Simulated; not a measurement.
## G0W0 on several functionals: VAg3O4 (C2/c)

How much of the starting functional survives in the G0W0 gap of VAg3O4 (C2/c)?

Main program and level: unnamed code; G0W0 on several functionals, plane waves, PAW.

In doubt: the elements are of a kind flagged for part-filled d or f shells, though by formal charges that shell is empty here, so the flag may not apply; masses and optical values from hybrid runs of this build are listed as unsure (steps 3, 4), which bears on the screening that GW takes from such a start.

### Step 1. The starting structure

The structure is monoclinic, space group C2/c (No. 15). Conventional cell: a = 10.177 Å, b = 4.979 Å, c = 10.215 Å, α = 90.00°, β = 115.69°, γ = 90.00°. Nearest to V lie 4 O at 1.71 to 1.74 Å. Nearest to Ag lie 4 O at 2.17 to 2.51 Å. Nearest to Ag lie 4 O at 2.36 to 2.38 Å. Nearest to O lie 1 V at 1.74 Å and 3 Ag at 2.17 to 2.45 Å. O has 1 V at 1.71 Å and 3 Ag at 2.20 to 2.51 Å nearest. Farther neighbours and most contacts between anions are not listed.

As a file:

```cif
data_structure
_symmetry_space_group_name_H-M 'C2/c'
_symmetry_Int_Tables_number 15
_cell_length_a 10.1767
_cell_length_b 4.9787
_cell_length_c 10.2149
_cell_angle_alpha 90.000
_cell_angle_beta 115.688
_cell_angle_gamma 90.000
_cell_volume 466.40
loop_
_atom_site_label
_atom_site_type_symbol
_atom_site_symmetry_multiplicity
_atom_site_Wyckoff_symbol
_atom_site_fract_x
_atom_site_fract_y
_atom_site_fract_z
_atom_site_occupancy
V1 V 4 e 0.00000 0.46384 0.75000 1
Ag1 Ag 8 f 0.76015 0.54083 0.90231 1
Ag2 Ag 4 a 0.00000 0.00000 0.50000 1
O1 O 8 f 0.61852 0.76390 0.71073 1
O2 O 8 f 0.90643 0.66570 0.60270 1
```

The cell and positions come from the Crystallography Open Database and are kept as given unless a step says otherwise. The default PAW set here is soft_2. Its files were made with PBE.

### Step 2. G0W0 on LDA

G0W0 replaces the xc potential by the self-energy, built once from these orbitals. Only a window of levels is corrected, while the sums run over the empty bands that the input names.

This step: G0W0 on LDA, plane waves, PAW.

input.yaml reads:

```yaml
crystal:
  lattice:
    - [5.08835, -2.48935, 0.0]
    - [5.08835, 2.48935, 0.0]
    - [-4.4278563185, 0.0, 9.2053392351]
  atoms:
    - { symbol: V, position: [0.53616, 0.46384, 0.25] }
    - { symbol: V, position: [0.46384, 0.53616, 0.75] }
    - { symbol: Ag, position: [0.21932, 0.30098, 0.40231] }
    - { symbol: Ag, position: [0.69902, 0.78068, 0.09769] }
    - { symbol: Ag, position: [0.78068, 0.69902, 0.59769] }
    - { symbol: Ag, position: [0.30098, 0.21932, 0.90231] }
    - { symbol: Ag, position: [0.0, 0.0, 0.0] }
    - { symbol: Ag, position: [0.0, 0.0, 0.5] }
    - { symbol: O, position: [0.85462, 0.38242, 0.21073] }
    - { symbol: O, position: [0.61758, 0.14538, 0.28927] }
    - { symbol: O, position: [0.14538, 0.61758, 0.78927] }
    - { symbol: O, position: [0.38242, 0.85462, 0.71073] }
    - { symbol: O, position: [0.24073, 0.57213, 0.1027] }
    - { symbol: O, position: [0.42787, 0.75927, 0.3973] }
    - { symbol: O, position: [0.75927, 0.42787, 0.8973] }
    - { symbol: O, position: [0.57213, 0.24073, 0.6027] }
kpoints:
  mp_grid: { grid: [4, 4, 2] }
hamiltonian:
  xc: lda
scf:
  occupations: { method: fixed }
gw:
  n_empty_bands: 452
  ecut_chi: 90
  qp_bands: [v4, c4]
  qp_kpoints: band_edges
  screening: { model: contour_deformation }
```

On the command line:

```sh
> dft run input.yaml --threads 24 --pin off --max-ram 82944MiB --backend cuda --events-out ev --progress --plain --runs-dir out --devices 1 --max-vram 78GiB
```

Numbers of over 12 decimals in the logs are rounded to 6 here.

What it wrote:

```text
GPUs: using 1 of 1 available (devices: 1).
Engine: dft, aarch64-unknown-linux-gnu
Pseudopotentials: kind: paw
Pseudopotential: V, paw, valence charge 13, recommended cutoff 420 eV (normal), V.paw
Pseudopotential: Ag, paw, valence charge 19, recommended cutoff 420 eV (normal), Ag.paw
Pseudopotential: O, paw, valence charge 6, recommended cutoff 420 eV (normal), O.paw
Functional definition: SPW92
  exchange = slater_x
  correlation = pw_c
[...]
Crystal: 16 atoms, lattice volume = 233.202 Å³
Basis set: ecut = 420 eV, 4553 PW (Γ)
Bands: 113, of which v1, the nominal top of the filled ones, is band 94 counted from 1 (93 counted from 0)
Symmetry: 4 space group operations
Space group: C2/c (ITA 15), of the structure as read, at distance tolerance 6.2e-5 Å
k-points: 14 of 32
Non-local potential: V, projectors of the file, l = 0: 3, l = 1: 2, l = 2: 3, l = 3: 1
Non-local potential: Ag, projectors of the file, l = 0: 3, l = 1: 2, l = 2: 2, l = 3: 1
Non-local potential: O, projectors of the file, l = 0: 2, l = 1: 2, l = 2: 1
PAW form: soft (Blöchl's): semilocal exchange-correlation on the pseudo side does not see the compensation charge
PAW frozen core: V, regenerated for the run's functional, and the local potential with it (the file was generated under x = pbe(κ = 0.804, μ = 0.219515), c = pbe(β = 0.066725))
PAW frozen core: Ag, regenerated for the run's functional, and the local potential with it (the file was generated under x = pbe(κ = 0.804, μ = 0.219515), c = pbe(β = 0.066725))
PAW frozen core: O, regenerated for the run's functional, and the local potential with it (the file was generated under x = pbe(κ = 0.804, μ = 0.219515), c = pbe(β = 0.066725))
PAW one-centre angular grid: V, 590 points (default); XC on 64 Gauss nodes
PAW one-centre angular grid: Ag, 590 points (default); XC on 64 Gauss nodes
PAW one-centre angular grid: O, 110 points (default); XC on 64 Gauss nodes
Initial density: superposition of atomic densities (neutral atoms: chi_scale 0, normalization atom), corrected by the library's trained network
Initial wavefunctions: pseudopotential atomic-orbital guess
[...]
Functional: x = slater, c = lda
SCF iter   1: F=—  HF=-54908.483485 eV  |F-HF|=—  |Δ(HF+E_count)|=         —  Δρ=1.87e-2  dr2=7.64e-1  ethr=1.77e-3  ⟨swp⟩=4.6  Hψ=4811  notcnv=0  defer=182
preconditioner: auto → Resta (q_TF=auto, 2.632 Å⁻¹)  ε∞=10.4  [insulator: Δε(μ)=0.782 eV  Ē_g=8.828 eV  n_scr=72 (ndim 8)  ℏωp=27.1 eV  f_vac=0.078  ε∞_Penn≈10.4]
SCF iter   2: F=—  HF=-54908.351495 eV  |F-HF|=—  |Δ(HF+E_count)|=   1.32e-1  Δρ=1.18e-2  dr2=3.52e-1  ethr=4.06e-4  ⟨swp⟩=2.0  Hψ=2499  notcnv=0  defer=222
SCF iter   3: F=—  HF=-54908.313206 eV  |F-HF|=—  |Δ(HF+E_count)|=   3.83e-2  Δρ=4.74e-3  dr2=5.55e-2  ethr=1.87e-4  ⟨swp⟩=2.3  Hψ=2468  notcnv=0  defer=208
SCF iter   4: F=—  HF=-54908.304139 eV  |F-HF|=—  |Δ(HF+E_count)|=   9.07e-3  Δρ=1.90e-3  dr2=8.47e-3  ethr=2.95e-5  ⟨swp⟩=2.0  Hψ=2186  notcnv=0  defer=238
SCF iter   5: F=—  HF=-54908.302199 eV  |F-HF|=—  |Δ(HF+E_count)|=   1.94e-3  Δρ=6.33e-4  dr2=1.00e-3  ethr=4.50e-6  ⟨swp⟩=2.1  Hψ=2179  notcnv=0  defer=238
SCF iter   6: F=—  HF=-54908.302080 eV  |F-HF|=—  |Δ(HF+E_count)|=   1.20e-4  Δρ=2.62e-4  dr2=1.77e-4  ethr=5.33e-7  ⟨swp⟩=2.0  Hψ=2249  notcnv=0  defer=212
[...]
SCF iter   8: F=—  HF=-54908.302080 eV  |F-HF|=—  |Δ(HF+E_count)|=   7.76e-7  Δρ=3.93e-5  dr2=4.67e-6  ethr=9.19e-9  ⟨swp⟩=2.8  Hψ=2593  notcnv=0  defer=174
SCF iter   9: F=—  HF=-54908.302080 eV  |F-HF|=—  |Δ(HF+E_count)|=   1.30e-7  Δρ=7.88e-6  dr2=2.40e-7  ethr=2.48e-9  ⟨swp⟩=2.0  Hψ=2129  notcnv=0  defer=174
SCF iter  10: F=-54908.302080 eV  HF=-54908.302080 eV  |F-HF|=2.66e-8  |Δ(HF+E_count)|=   8.29e-9  Δρ=3.63e-6  dr2=4.33e-8  ethr=5.32e-11  ⟨swp⟩=8.9  Hψ=4663  notcnv=0
SCF 1 converged in 10 iterations: F = -54908.302080 eV  dr2 = 4.33e-8
  greatest PAW one-centre occupation: 1.002 electrons in one spin orbital (limit 2), on the Ag atom at site 5 (counted from 0), in its partial waves of l = 0
[...]
NSCF: frozen V_eff on 14 k-points
[...]
SCF converged after 10 iterations
[...]
6    98     11.4481   -17.0834    -6.1809   -24.7176  0.6823    13.0078    12.9015  root ?
     7    91      8.5834   -30.9086     4.5241   -26.2127  0.7064     8.4104     8.4115  root
     7    92      8.8495   -31.8086     4.6955   -26.9725  0.7033     8.7081     8.7088  root
     7    93      9.0285   -30.6538     4.3385   -26.1824  0.7126     8.8951     8.8957  root
     7    94      9.0660   -30.9633     4.4678   -26.4093  0.7083     8.9797     8.9799  root
     7    95     10.5155   -16.1478    -2.9938   -19.9324  0.7530    11.3206    11.3063  root
     7    96     10.9525   -15.2744    -5.0378   -21.5231  0.7211    12.2265    12.1633  root ?
     7    97     11.3107   -16.0782    -5.8317   -23.2744  0.6939    12.7609    12.6752  root
     7    98     11.4372   -16.7902    -5.9089   -24.1001  0.6897    12.9303    12.8382  root
     8    91      8.4402   -31.2757     4.5608   -26.5620  0.6977     8.2864     8.2871  root
     8    92      8.7955   -31.7005     4.6922   -26.8747  0.7026     8.6612     8.6618  root
     8    93      9.0670   -31.3959     4.5718   -26.7185  0.7088     8.9611     8.9614  root
     8    94      9.2666   -30.6407     4.1120   -26.4892  0.7138     9.2271     9.2271  root
     8    95     10.8499   -14.0210    -4.5034   -19.5891  0.7382    11.9520    11.9146  root
     8    96     11.0306   -15.3322    -5.1397   -21.7187  0.7143    12.3375    12.2773  root
     8    97     11.3605   -16.2484    -5.8694   -23.5104  0.6942    12.8394    12.7531  root
     8    98     11.5457   -15.3770    -4.6957   -21.1935  0.7183    12.7196    12.6665  root
     9    91      8.6033   -31.9897     4.7904   -27.0740  0.6957     8.4773     8.4779  root
     9    92      8.7807   -31.4530     4.5162   -26.8270  0.7023     8.6705     8.6709  root
     9    93      8.8939   -31.1657     4.5175   -26.5444  0.7062     8.7898     8.7901  root
     9    94      9.2225   -31.0402     4.2699   -26.6960  0.7130     9.1480     9.1482  root
     9    95     10.9255   -14.4861    -3.7099   -19.1014  0.7474    11.8553    11.8310  root
     9    96     11.2054   -15.6394    -5.5982   -22.5653  0.7034    12.6080    12.5331  root
     9    97     11.3800   -15.6851    -5.6245   -22.6211  0.6995    12.7675    12.6915  root
     9    98     11.4597   -16.7506    -6.0268   -24.2055  0.6868    12.9856    12.8878  root
    10    91      8.3462   -32.1694     4.7103   -27.2968  0.6898     8.1827     8.1838  root
[...]
10    96     11.4829   -16.6306    -6.1903   -24.2375  0.6809    13.0065    12.8995  root ?
    10    97     11.7323   -16.8933    -6.0089   -24.2804  0.6754    13.2194    13.1105  root ?
    10    98     12.0141   -18.1343    -5.9234   -25.4114  0.6623    13.4877    13.3679  root ?
[...]
11    97     11.6966   -17.1307    -5.9713   -24.4797  0.6782    13.1790    13.0743  root ?
    11    98     11.6966   -17.1307    -5.9713   -24.4797  0.6782    13.1790    13.0743  root ?
[...]
12    96     10.7968   -14.8819    -4.1123   -20.0374  0.7356    11.8747    11.8401  root
    12    97     11.1876   -16.4669    -6.0963   -24.0204  0.6939    12.7364    12.6448  root
    12    98     11.5107   -16.5838    -6.2820   -24.3080  0.6804    13.0621    12.9530  root ?
    13    91      8.6683   -31.7300     4.7043   -26.8816  0.6993     8.5234     8.5242  root
    13    92      8.6683   -31.7300     4.7043   -26.8816  0.6993     8.5234     8.5242  root
    13    93      9.1567   -31.3759     4.4706   -26.8139  0.7102     9.0651     9.0654  root
    13    94      9.1567   -31.3759     4.4706   -26.8139  0.7102     9.0651     9.0654  root
    13    95     10.9902   -14.4697    -5.2587   -20.9335  0.7215    12.2624    12.1952  root ?
    13    96     10.9902   -14.4697    -5.2587   -20.9335  0.7215    12.2624    12.1952  root ?
    13    97     11.1755   -15.0265    -3.8352   -19.8234  0.7378    12.1688    12.1373  root
    13    98     11.1755   -15.0265    -3.8352   -19.8234  0.7378    12.1688    12.1373  root
```

Wall time 20 s (1 × NVIDIA GB200 (shared by 2 runs) with 24 threads of Arm Neoverse V2, shared host); peak memory 2.6 GiB.

This step gave:

```
bands summed                                 : 546
RPA ε∞ on this mesh (eigenvalues)            : 6.298, 6.312, 7.240
plane waves in the screening matrix          : 451
q-points in the mesh                         : 32
G0W0 gap on the mesh                         : 1.624 eV
k of the valence top                         : 0.25, -0.25, 0
k of the conduction bottom                   : 0, 0, 0
starting gap on the mesh                     : 0.8578 eV
Z at the valence top                         : 0.7159
Z at the conduction bottom                   : 0.7488
least direct G0W0 gap on the computed points : 2.181 eV
```

The gap on the mesh goes from 0.86 eV to 1.62 eV, a correction of +0.77 eV. Between the two edge states, bare exchange in place of the xc potential would open the gap by 7.31 eV, and correlation takes back 6.54 eV.

### Step 3. G0W0 on HSE06

The same correction from a different start measures what one shot leaves open.

This step: G0W0 on HSE06, plane waves, PAW.

input.yaml: that of step 2 with these lines changed.

```diff
@@ -25,3 +25,3 @@
 hamiltonian:
-  xc: lda
+  xc: hse06
 scf:
```

What it wrote:

```text
GPUs: using 1 of 1 available (devices: 1).
[...]
davidson cushion auto → on  (no smearing: the cushion is to keep the highest requested band from converging to the state above it; pin scf.eigensolver.cushion to override)
[...]
Crystal: 16 atoms, lattice volume = 233.202 Å³
Basis set: ecut = 420 eV, 4553 PW (Γ)
Bands: 113, of which v1, the nominal top of the filled ones, is band 94 counted from 1 (93 counted from 0)
Symmetry: 4 space group operations
[...]
k-points: 14 of 32
[...]
SCF iter   1: F=—  HF=-55905.654585 eV  |F-HF|=—  |Δ(HF+E_count)|=         —  Δρ=3.55e-3  dr2=2.07e-2  ethr=1.77e-3  ⟨swp⟩=6.6  Hψ=6638  notcnv=0
[...]
SCF iter   2: F=—  HF=-55905.665446 eV  |F-HF|=—  |Δ(HF+E_count)|=   1.09e-2  Δρ=5.72e-3  dr2=9.11e-2  ethr=1.10e-5  ⟨swp⟩=4.1  Hψ=5018  notcnv=0
[...]
SCF iter   6: F=-55905.654876 eV  HF=-55905.654858 eV  |F-HF|=1.78e-5  |Δ(HF+E_count)|=   4.72e-5  Δρ=1.10e-4  dr2=9.53e-6  ethr=7.34e-8  ⟨swp⟩=3.0  Hψ=3896  notcnv=0
SCF 1 stopped early in 6 iterations: F = -55905.654876 eV  dr2 = 9.53e-6
[...]
Exchange kernel: α = 0.2500, screened, ω = 0.2079 Å⁻¹, Wigner–Seitz truncation, v(0) = 1045.6605 eV·Å³, q-mesh 4×4×2, nearest image of the exchange supercell L = 19.91 Å, pair-density grid 25×25×48, without the augmentation charges, whose exchange is taken in its separable form by FFT convolution over the k-point mesh (sized by the pseudopotential files, 30×32×64 at the most), smooth part of the exact exchange by density-matrix convolution in up to 5.87 GiB of GPU memory as planned if the GPU has room (build and FFT work areas not counted)
Frozen-core exchange: fock
[...]
hybrid outer 1: dexx = +1.273e-1 eV, tail = 4.53e-4 eV
[...]
SCF 3 converged in 6 iterations: F = -55920.386185 eV  dr2 = 1.27e-8
hybrid outer 2: dexx = +1.059e-5 eV, tail = 2.53e-7 eV, Δε = 2.63e-3 eV (about 7.30e-5 eV left of the loop's levels)
[...]
6    98     12.3327   -16.3191    -5.7145   -22.9373  0.7384    13.2521    13.2363  root
     7    91      7.9489   -30.8792     4.1478   -27.0066  0.7666     8.2229     8.2240  root
     7    92      8.1752   -31.8496     4.3575   -27.8276  0.7646     8.5090     8.5107  root
     7    93      8.4715   -31.0791     4.1296   -27.3061  0.7669     8.8262     8.8280  root
     7    94      8.4823   -30.8849     3.9907   -27.1952  0.7703     8.7820     8.7832  root
     7    95     11.3293   -13.5473    -3.2415   -17.3120  0.8099    11.8551    11.8525  root
     7    96     11.8436   -14.0361    -4.8668   -19.6123  0.7728    12.5604    12.5530  root
     7    97     12.2056   -15.2331    -5.4688   -21.5235  0.7490    13.0392    13.0271  root
[...]
13    95     11.9040   -13.7620    -5.1218   -19.5869  0.7684    12.6147    12.6071  root
    13    96     11.9040   -13.7620    -5.1218   -19.5869  0.7684    12.6147    12.6071  root
    13    97     12.0381   -13.1480    -3.6736   -17.4115  0.7982    12.6321    12.6279  root
    13    98     12.0381   -13.1480    -3.6736   -17.4115  0.7982    12.6321    12.6279  root
```

Wall time 64 s (1 × NVIDIA GB200 (shared by 2 runs) with 24 threads); peak memory 3.6 GiB.

This step gave:

* bands summed: 546
* RPA ε∞ on this mesh (eigenvalues): 4.123, 4.156, 4.518
* plane waves in the screening matrix: 451
* q-points in the mesh: 32
* G0W0 gap on the mesh: 2.252 eV
* k of the valence top: 0.25, -0.25, 0
* k of the conduction bottom: 0, 0, 0
* starting gap on the mesh: 2.086 eV
* Z at the valence top: 0.7715
* Z at the conduction bottom: 0.8105
* least direct G0W0 gap on the computed points: 2.800 eV

Against the run with 4×4×2 mesh, 452 empty bands, screening to 90 eV on LDA, the gap moves by +0.63 eV, while the start moved by +1.23 eV.

### Step 4. G0W0 on PBE0

This step: G0W0 on PBE0, plane waves, PAW.

input.yaml: that of step 3 with these lines changed.

```diff
@@ -25,3 +25,3 @@
 hamiltonian:
-  xc: hse06
+  xc: pbe0
 scf:
```

What it wrote:

```text
GPUs: using 1 of 1 available (devices: 1).
[...]
Crystal: 16 atoms, lattice volume = 233.202 Å³
Basis set: ecut = 420 eV, 4553 PW (Γ)
Bands: 113, of which v1, the nominal top of the filled ones, is band 94 counted from 1 (93 counted from 0)
Symmetry: 4 space group operations
[...]
k-points: 14 of 32
[...]
7    95     11.6754   -13.4617    -3.1643   -16.8903  0.8240    11.9402    11.9397  root
     7    96     12.2024   -13.9739    -4.7239   -19.1736  0.7890    12.6808    12.6782  root
     7    97     12.5708   -15.1755    -5.3003   -21.0812  0.7670    13.1811    13.1761  root
[...]
13    95     12.2614   -13.5833    -4.9109   -18.9576  0.7867    12.7273    12.7248  root
    13    96     12.2614   -13.5833    -4.9109   -18.9576  0.7867    12.7273    12.7248  root
    13    97     12.3897   -13.2224    -3.6314   -17.2116  0.8111    12.7487    12.7475  root
    13    98     12.3897   -13.2224    -3.6314   -17.2116  0.8111    12.7487    12.7475  root
```

Elapsed: 67 s, on 1 × NVIDIA GB200 (shared by 2 runs) with 24 threads; peak memory 3.6 GiB; 4 min of CPU time.

Numbers from this step:

```yaml
bands_summed: 546
rpa_eps_infinity_on_this_mesh_eigenvalues: 3.833, 3.866, 4.160
plane_waves_in_the_screening_matrix: 451
g0w0_gap_on_the_mesh: 2.462 eV
k_of_the_valence_top: 0.25, -0.25, 0
k_of_the_conduction_bottom: 0, 0, 0
starting_gap_on_the_mesh: 2.818 eV
least_direct_g0w0_gap_on_the_computed_points: 3.031 eV
```

Against the run with 4×4×2 mesh, 452 empty bands, screening to 90 eV on HSE06, the gap moves by +0.21 eV, while the start moved by +0.73 eV.

### Step 5. Side by side

All on the 4×4×2 mesh with 452 empty bands and screening to 90 eV. Times are wall times on 1 × NVIDIA GB200 (shared by 2 runs) with 24 threads of Arm Neoverse V2, shared host, good to a factor of about two.

| start | starting gap (eV) | shift (eV) | G0W0 gap (eV) | RPA ε∞ (harmonic mean) | Z (valence, conduction) | time |
| --- | --- | --- | --- | --- | --- | --- |
| LDA | 0.86 | +0.77 | 1.62 | 6.59 | 0.72, 0.75 | 20 s |
| HSE06 | 2.09 | +0.17 | 2.25 | 4.26 | 0.77, 0.81 | 64 s |
| PBE0 | 2.82 | −0.36 | 2.46 | 3.95 | 0.79, 0.82 | 67 s |

The parts of the quasiparticle energy at the two band edges (eV; QP = start + Σx + Σc − Vxc):

| run | edge | start | Σx | Σc | Vxc | Z | QP |
| --- | --- | --- | --- | --- | --- | --- | --- |
| LDA | valence top | 9.45 | -31.02 | 4.26 | -26.71 | 0.72 | 9.40 |
| LDA | conduction bottom | 10.31 | -18.24 | -2.28 | -21.24 | 0.75 | 11.02 |
| HSE06 | valence top | 8.95 | -31.17 | 3.98 | -27.56 | 0.77 | 9.32 |
| HSE06 | conduction bottom | 11.03 | -14.74 | -2.84 | -18.11 | 0.81 | 11.57 |
| PBE0 | valence top | 8.56 | -31.18 | 3.86 | -27.94 | 0.79 | 9.19 |
| PBE0 | conduction bottom | 11.38 | -14.59 | -2.79 | -17.65 | 0.82 | 11.65 |

For a hybrid start, Vxc holds its share of exact exchange.

### Step 6. Summary of results

```yaml
g0w0_lda: 1.62 eV (start 0.86 eV)
g0w0_hse06: 2.25 eV (start 2.09 eV)
g0w0_pbe0: 2.46 eV (start 2.82 eV)
known_limits: not at the basis limit; no spin polarisation; d shell near the gap, gap tends to lie low; d states lean on the start; no spin-orbit coupling; coarse k mesh
```

In words: The starting gaps span 1.96 eV and the G0W0 gaps 0.84 eV. Between LDA and PBE0, 0.84 eV of the 1.96 eV survives, 43 %. PBE0 screens less than LDA (ε∞ 3.95 against 6.59). Of the 0.84 eV by which its G0W0 gap is higher, the correlation part gives −0.11 eV, and exchange with the one-particle terms, which follow the orbitals, +0.95 eV. On PBE0 the correction is negative: that start lies above its own G0W0 value. The smallest correction, +0.17 eV, is on HSE06, the start nearest to reproducing itself. Bands and cutoff are finite, so the gap is not at the basis limit. The miss can reach some tenths of an eV and take either sign; the mesh is an error of its own. The 4×4×2 mesh is coarse for this cell (its supercell is 20 Å along the shortest edge). The RPA ε∞ on it, from the LDA start, is 6.30, 6.31 and 7.24; such meshes misread the long-range screening, most where the gap is narrow. The runs have no spin polarisation. For a closed low-spin shell that is the natural state; where a d or f shell is open it is a constraint, and the gap is then not the crystal's own. A d shell, filled or nearly so, lies near the gap. One-shot GW converges very slowly in bands there, not always from below, and on a semilocal start the gap tends to come out low; starts rich in exact exchange can overshoot instead. With d states at the gap, one-shot GW leans hard on its start. The many-body steps are scalar-relativistic: spin-orbit coupling is not in them.

[Paths, hosts, dates, memory and timing lines, banners, echoed tables and standing remarks are left out of the program output.]

[Logs are printed without paths, hosts, clocks, repeated set-up lines and the standing remarks that a program may print on its own settings, such as how far it seeks lower states.]

[Runs of the session that timed out or met a known fault of the program may be left out.]

[Cells called generated may have been cut or substituted from an entry of the Crystallography Open Database or the Materials Project.]

[Hosts, paths, dates, database ids (printed as entryN), source tags and the programs' standing remarks are cut or masked in the printed files.]
